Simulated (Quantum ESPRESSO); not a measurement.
# NaNdS2: which magnetic order is lowest, part 2 of 2

Does NaNdS2 prefer parallel or opposed moments, or none?

Quantum ESPRESSO 7.5; PBE with U = 4.8 eV on Nd f (atomic projectors); plane waves with SSSP 1.3 efficiency PBE potentials, no spin-orbit coupling.

So far, absolute magnetization (μB): step 2 (run 1, typed as ferro +) 3.14.

### 3. Run 2 (antiferro q=(0,0,1/2) +−)

This order needs a doubled cell of 8 atoms. The wavevector q is in fractions of the reciprocal vectors of the crystal's primitive cell, as the cells of these inputs are built from it; moments change sign between cells as cos(2π q·R).

File pw.in:

```
&CONTROL
  calculation = 'scf'
  prefix = 'pwscf'
  outdir = './tmp'
  pseudo_dir = './pseudo'
  disk_io = 'nowf'
/
&SYSTEM
  ibrav = 0
  celldm(1) = 8
  nat = 8
  ntyp = 4
  ecutwfc = 50
  ecutrho = 400
  nbnd = 47
  occupations = 'smearing'
  smearing = 'fd'
  degauss = 0.00734986
  nspin = 2
  starting_magnetization(1) = 0
  starting_magnetization(2) = 0.2143
  starting_magnetization(3) = -0.2143
  starting_magnetization(4) = 0
/
&ELECTRONS
  conv_thr = 1.6d-08
  electron_maxstep = 150
  mixing_beta = 0.3
/
ATOMIC_SPECIES
Na     22.9898 na_pbe_v1.5.uspp.F.UPF
Nd1   144.2420 Nd.paw.z_14.atompaw.wentzcovitch.v1.2.upf
Nd2   144.2420 Nd.paw.z_14.atompaw.wentzcovitch.v1.2.upf
S      32.0600 s_pbe_v1.4.uspp.F.UPF
CELL_PARAMETERS alat
   0.4868394026934    0.2810768601905    1.5627190035997
  -0.4868394026934    0.2810768601905    1.5627190035997
   0.0000000000000   -1.1243074407621    3.1254380071994
ATOMIC_POSITIONS crystal
Na      0.5000000000    0.5000000000    0.2500000000
Na      0.5000000000    0.5000000000    0.7500000000
Nd1     0.0000000000    0.0000000000    0.0000000000
Nd2     0.0000000000    0.0000000000    0.5000000000
S       0.7453709500    0.7453709500    0.3726854750
S       0.7453709500    0.7453709500    0.8726854750
S       0.2546290500    0.2546290500    0.1273145250
S       0.2546290500    0.2546290500    0.6273145250
K_POINTS automatic
6 6 3 0 0 0
HUBBARD {atomic}
U Nd1-4f 4.8000
U Nd2-4f 4.8000
```

The run is started by

```bash
OMP_NUM_THREADS=1 mpirun -n 4 pw.x -nk 4 -in pw.in > pw.out
```

The program printed:

```text
     [... lines left out ...]
Program PWSCF v.7.5 starts
     [... lines left out ...]
     number of atoms/cell      =            8
     [... lines left out ...]
     number of electrons       =        70.00
     number of Kohn-Sham states=           47
     kinetic-energy cutoff     =      50.0000  Ry
     charge density cutoff     =     400.0000  Ry
     scf convergence threshold =      1.6E-08
     [... lines left out ...]
      4 Sym. Ops., with inversion, found
     [... lines left out ...]
     number of k points=    34  Fermi-Dirac smearing, width (Ry)=  0.0073
     [... lines left out ...]
     iteration #150     ecut=    50.00 Ry     beta= 0.30
     [... lines left out ...]
     estimated scf accuracy    <       0.00000349 Ry
     total magnetization       =     0.00 Bohr mag/cell
     absolute magnetization    =     6.24 Bohr mag/cell
     [... lines left out ...]
     convergence NOT achieved after 150 iterations: stopping
[key lines of the parts left out:]
total energy              =   -1362.78065540 Ry
```

Elapsed: 27 min, on 4 MPI ranks of AMD EPYC 9R45, shared host; peak memory 3.2 GiB.

Residual by cycle:

cycle, log10 residual and a bar from the least value:
```
        1        1.0 ##############################
       15       -0.8 ####################
       28       -1.8 ##############
       42       -2.0 #############
       55       -2.1 ############
       69       -2.9 ########
       82       -3.4 #####
       96       -3.5 #####
      109       -4.0 ##
      123       -4.3 
      136       -4.2 #
      150       -4.3
```

No converged result was reached; the numbers in the log don't describe the system.

After 150 cycles the residual stands at 4.7e-5, still falling. The cap of 150 cycles in the input ended the loop.

### 4. Run 3, typed as no spin polarisation

File pw.in:

```
&CONTROL
  calculation = 'scf'
  prefix = 'pwscf'
  outdir = './tmp'
  pseudo_dir = './pseudo'
  disk_io = 'nowf'
/
&SYSTEM
  ibrav = 0
  celldm(1) = 8
  nat = 4
  ntyp = 3
  ecutwfc = 50
  ecutrho = 400
  nbnd = 26
  occupations = 'smearing'
  smearing = 'fd'
  degauss = 0.00734986
/
&ELECTRONS
  conv_thr = 8d-09
  electron_maxstep = 150
  mixing_beta = 0.3
/
ATOMIC_SPECIES
Na     22.9898 na_pbe_v1.5.uspp.F.UPF
Nd    144.2420 Nd.paw.z_14.atompaw.wentzcovitch.v1.2.upf
S      32.0600 s_pbe_v1.4.uspp.F.UPF
CELL_PARAMETERS alat
   0.4868394026934    0.2810768601905    1.5627190035997
  -0.4868394026934    0.2810768601905    1.5627190035997
   0.0000000000000   -0.5621537203811    1.5627190035997
ATOMIC_POSITIONS crystal
Na      0.5000000000    0.5000000000    0.5000000000
Nd      0.0000000000    0.0000000000    0.0000000000
S       0.7453709500    0.7453709500    0.7453709500
S       0.2546290500    0.2546290500    0.2546290500
K_POINTS automatic
6 6 6 0 0 0
HUBBARD {atomic}
U Nd-4f 4.8000
```

The program printed:

```text
     [... lines left out ...]
Program PWSCF v.7.5 starts
     [... lines left out ...]
     number of atoms/cell      =            4
     [... lines left out ...]
     number of electrons       =        35.00
     number of Kohn-Sham states=           26
     kinetic-energy cutoff     =      50.0000  Ry
     charge density cutoff     =     400.0000  Ry
     scf convergence threshold =      8.0E-09
     [... lines left out ...]
     12 Sym. Ops., with inversion, found
     [... lines left out ...]
     number of k points=    32  Fermi-Dirac smearing, width (Ry)=  0.0073
     [... lines left out ...]
     iteration # 32     ecut=    50.00 Ry     beta= 0.30
     [... lines left out ...]
     Tr[ns(  2)] =   3.31691
     [... lines left out ...]
     the Fermi energy is     6.7781 ev
!    total energy              =    -681.03138234 Ry
     estimated scf accuracy    <          3.5E-10 Ry
     smearing contrib. (-TS)   =      -0.02486450 Ry
     [... lines left out ...]
     convergence has been achieved in  32 iterations
```

Run time: 59 s. Hardware: 4 MPI ranks; peak memory 1.1 GiB; 3.9 min of CPU time.

This step gave:

```yaml
smearing_term_ts: 0.3383 eV
final_state: non-magnetic (no spin polarisation)
```

### 5. An input with a fault

As a test, an input with a fault in it is run.

File pw.in:

```
&CONTROL
  calculation = 'scf'
  prefix = 'pwscf'
  outdir = './tmp'
  pseudo_dir = './pseudo'
  disk_io = 'nowf'
/
&SYSTEM
  ibrav = 0
  nat = 4
  ntyp = 3
  ecutwfc = 50
  ecutrho = 400
  nbnd = 27
  occupations = 'smearing'
  smearing = 'fd'
  degauss = 0.00734986
  nspin = 2
  starting_magnetization(1) = 0
  starting_magnetization(2) = 0.2143
  starting_magnetization(3) = 0
/
&ELECTRONS
  conv_thr = 8d-09
  electron_maxstep = 60
  mixing_beta = 0.3
/
ATOMIC_SPECIES
Na     22.9898 na_pbe_v1.5.uspp.F.UPF
Nd    144.2420 Nd.paw.z_14.atompaw.wentzcovitch.v1.2.upf
S      32.0600 s_pbe_v1.4.uspp.F.UPF
CELL_PARAMETERS angstrom
   2.0609945382    1.1899157514    6.6156422700
  -2.0609945382    1.1899157514    6.6156422700
   0.0000000000   -2.3798315028    6.6156422700
ATOMIC_POSITIONS crystal
Na      0.5000000000    0.5000000000    0.5000000000
Nd      0.0000000000    0.0000000000    0.0000000000
S       0.7453709500    0.7453709500    0.7453709500
S       0.2546290500    0.2546290500    0.2546290500
K_POINTS automatic
0 6 6 0 0 0
HUBBARD {atomic}
U Nd-4f 4.8000
```

The program printed:

```text
     [... lines left out ...]
Program PWSCF v.7.5 starts
     Error in routine card_kpoints (1):
     invalid values for nk1, nk2, nk3
 %%%%%%%%%%%%%%%%%%%%%%%%%%%%%%%%%%%%%%%%%%%%%%%%%%%%%%%%%%%%%%%%%%%%%%%%%%%%%%
     stopping ...
```

Wall time 0.64 s (4 MPI ranks); peak memory 0.13 GiB.

The input was rejected at the start.

The program's message: “card_kpoints (1): invalid values for nk1, nk2, nk3”

The fault put into the input: a mesh with a zero.

### 6. The states side by side

An order is kept where moments of 0.15 μB or more survive with the typed signs; meshes match where a doubled cell samples the same k points as the first cell.

Orders:

```tsv
start	final state	typed order kept	energy over the lowest (meV a seeded atom)	largest site moment (μB)	net moment (μB a cell of the first run)	mesh matched	CPU time (s)
ferro +	ferromagnetic	yes	0	2.977	3	yes	648.9
no spin polarisation	non-magnetic	-	5172	0	0	yes	236.9
```

### 7. Occupations of the corrected shells in the lowest state

Occupations of the Hubbard shells:

```tsv
block	type	shell	spin	electrons	occupation numbers
2	Nd	4f	up	3.07	0.011 0.015 0.015 0.029 1.000 1.000 1.001
2	Nd	4f	down	0.0761	0.000 0.006 0.006 0.008 0.017 0.017 0.023
```

### 8. Outcome

| Item | Value |
| --- | --- |
| state of the parallel start | ferromagnetic (from ferro +) |
| largest site moment | 2.98 μB |
| state without moments (under the same U) | 5172 meV a seeded atom higher |

Under a U the spinless run pays the Hubbard penalty of a partly filled shell, so its energy overstates what forming the moments gains. No opposed start converged, so the orders are not ranked. Open 4f shells have many stationary orbital fillings, so the state need not be the lowest, and spin-only moments miss the orbital part. Energies are free energies at an electronic temperature of 1160 K, which lowers moments and differences where the moments are itinerant. In another run degenerate orbitals of a corrected shell are partly filled, so under the U its energy may be too high.

[Logs and program files are shortened in this print: banners, set-up blocks, solver, clock and traceback lines can be left out without a mark of their own.]

[Logs are printed without paths, hosts, clocks, repeated set-up lines and the standing remarks that a program may print on its own settings, such as how far it seeks lower states.]

[Hosts, paths, dates, database ids (printed as entryN), source tags and the programs' standing remarks are cut or masked in the printed files.]

[Where a cell is said to come from a database of computed structures, the database is the Materials Project.]
